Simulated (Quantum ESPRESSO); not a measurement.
# Bands by layer and vacuum level of monolayer T-CdCl2, strain -4 %, part 4 of 4

Wanted: the bands by layer, the work function or ionisation potential, and valence spectra of monolayer T-CdCl2, strain -4 %. Spin–orbit coupling is left out of the bands unless a step names it.

Quantum ESPRESSO 7.5; DFT, PBEsol, plane waves, ultrasoft GBRV pseudopotentials, scalar-relativistic.

So far, gap on the k-mesh (eV): step 2 (relaxing the atoms) 4.00.

### 5. Bands by layer (continued)

A(k,E), middle over k along the path and E. Zero: valence-band maximum.

Ten even steps from '_' (0.00 eV⁻¹) to '@' (1.10 eV⁻¹), each cell a mean:
```
--==============..________________--====--::..__..::======--
________________----..______..----..____..----==--::________
____________________::--------..____________________________
____________________________________________________________
____________________________________________________________
____________________________________________________________
____________________________________________________________
____________________________________________________________
____________________________________________________________
____________________________________________________________
__________________..............____________......__________
::::::::::::::::..................::::::::........::::::::::
__________......------::::::::----::::..____________________
____........::--..______________......::::::::----::::..____
----::::----..______________________....__________....::----
::::::....____________________________..::..________..::::::
________....::----------------------::......::::::::....____
::::::::::::....____________________..::--------------::::::
____________________________________________________________
____________________________________________________________
____________________________________________________________
======--::::......::::::::::::::::....--==**%%@@@@##**==--==
```
Columns: k along the path (Å⁻¹) from 0 to 2.68; rows upwards: E (eV) from -5.86 to 5.33.

Peaks of A(k,E) at the labelled points: for each region the eleven nearest the zero at most, each over 6 % of that point's highest, and the highest may be left out; weight and spread sum the levels within three half widths or 0.3 eV, so near peaks share levels. Peaks of the spectral function, the first 40 of 47 rows:

```
point  weight on  E (eV)  A (1/eV)  weight near the peak  rms spread of levels (eV)
    K      total   -3.48     3.248                     1                          0
    K      total   -2.32     7.122                     3                      0.088
    K      total   -0.52     6.405                     2                          0
    K      total    5.32     3.175                     1                          0
    K        top   -3.48     0.862                 0.265                          0
    K        top   -2.32     2.205                 0.983                      0.091
    K        top   -2.16     1.674                 0.983                      0.091
    K        top   -0.52     2.099                 0.656                          0
    K        top    5.32     0.728                 0.229                          0
    K     middle   -3.48     0.735                 0.226                          0
    K     middle   -2.32     1.166                 0.387                      0.052
    K     middle   -0.52     0.703                 0.219                          0
    K     middle    5.32     1.116                 0.352                          0
    Γ      total    -3.1     3.194                     1                          0
    Γ      total   -1.08     3.573                     1                          0
    Γ      total   -0.64     6.646                     2                          0
    Γ      total       0      6.55                     2                          0
    Γ      total       4     3.204                     1                          0
    Γ        top    -3.1     0.803                 0.251                          0
    Γ        top   -1.08     1.061                 0.289                          0
    Γ        top   -0.64     2.396                 0.725                          0
    Γ        top       0     2.437                 0.746                          0
    Γ        top       4     0.668                 0.208                          0
    Γ     middle    -3.1     0.892                  0.28                          0
    Γ     middle   -1.08     0.467                 0.139                          0
    Γ     middle   -0.64     0.352                   0.1                          0
    Γ     middle       0      0.43                 0.131                          0
    Γ     middle       4     0.863                  0.27                          0
    M      total    -3.5     3.376                     1                          0
    M      total   -3.06     3.385                     1                          0
    M      total   -1.64     4.384                     2                      0.071
    M      total   -1.56     4.393                     2                      0.071
    M      total   -0.34     3.971                     2                      0.094
    M      total   -0.18     3.949                     2                      0.094
    M      total    4.74     3.169                     1                          0
    M        top    -3.5     0.905                 0.266                          0
    M        top   -3.06     1.084                 0.323                          0
    M        top   -1.64     1.415                 0.658                      0.071
    M        top   -1.54     1.473                 0.658                      0.071
    M        top   -0.34     1.245                 0.691                      0.093
```

States with weight above 0.08 nearest the zero at K of the zone, within the window kept, -6.2 to 5.3 eV (levels that the program groups as degenerate share a row):

```
E (eV)  weight, total  weight, top  weight, middle
 -6.13           2.00         0.09            1.69
 -6.08           1.00         0.05            0.52
 -3.47           1.00         0.27            0.23
 -2.32           2.00         0.60            0.35
 -2.13           1.00         0.38            0.03
 -0.52           2.00         0.66            0.22
  5.33           1.00         0.23            0.35
```

States with weight above 0.08 nearest the zero at Γ of the zone, within the window kept, -6.2 to 5.3 eV (levels that the program groups as degenerate share a row):

```
E (eV)  weight, total  weight, top  weight, middle
 -6.12           2.00         0.02            1.64
 -3.11           1.00         0.25            0.28
 -1.08           1.00         0.29            0.14
 -0.65           2.00         0.72            0.10
  0.00           2.00         0.75            0.13
  4.00           1.00         0.21            0.27
```

States with weight above 0.08 nearest the zero at M of the zone, within the window kept, -6.2 to 5.3 eV (levels that the program groups as degenerate share a row):

```
E (eV)  weight, total  weight, top  weight, middle
 -5.96           1.00         0.00            0.91
 -5.92           1.00         0.06            0.64
 -3.50           1.00         0.27            0.24
 -3.06           1.00         0.32            0.13
 -1.67           1.00         0.31            0.15
 -1.53           1.00         0.35            0.09
 -0.35           1.00         0.29            0.13
 -0.16           1.00         0.40            0.05
  4.73           1.00         0.23            0.33
```

### 6. What came out

```
ionisation potential          : 7.77 eV
electron affinity (Kohn–Sham) : 3.77 eV
```

**Reading.** The valence top of monolayer T-CdCl2, strain -4 % lies 7.77 eV below the vacuum and the lowest empty level 3.77 eV. The gap on the path is direct at Γ. The strain counts from the parent's lattice, not from this functional's own. Spin–orbit coupling is left out, which matters for the heavy atoms here. The affinity uses the Kohn–Sham gap, which is too small, so the true affinity is lower and the true ionisation potential usually higher.

Measured cost of this study's runs, whether or not they are used above (CdCl2, 3 atoms, cutoff 544.2 eV), on shared hosts:

| program | run | level | k-mesh | hardware | wall time |
| --- | --- | --- | --- | --- | --- |
| Quantum ESPRESSO's pw.x | relaxation of atoms | PBEsol+D3(BJ) | 6×6×1 | 4 MPI ranks of Intel Xeon at 2.70GHz | 96 s |
| Quantum ESPRESSO's pw.x | SCF | PBEsol | 12×12×1 | 4 MPI ranks of Intel Xeon at 2.70GHz | 37 s |
| Quantum ESPRESSO's pp.x and average.x | post-processing | PBEsol | 12×12×1 | 1 thread of Intel Xeon at 2.70GHz | 4.2 s |
| Quantum ESPRESSO's pw.x | bands at fixed density | PBEsol | – | 4 MPI ranks of Intel Xeon at 2.70GHz | 38 s |

Each time is that of one step. Some steps read the files of earlier runs, which need not all be listed here.

[Logs are printed without paths, hosts, clocks, repeated set-up lines and the standing remarks that a program may print on its own settings, such as how far it seeks lower states.]

[Hosts, paths, dates, database ids (printed as entryN), source tags and the programs' standing remarks are cut or masked in the printed files.]

[Maps of the electrostatic potential energy from the unnamed code leave out the sawtooth potential of an applied field or a dipole correction, so their vacuum need not be flat; work functions include it.]
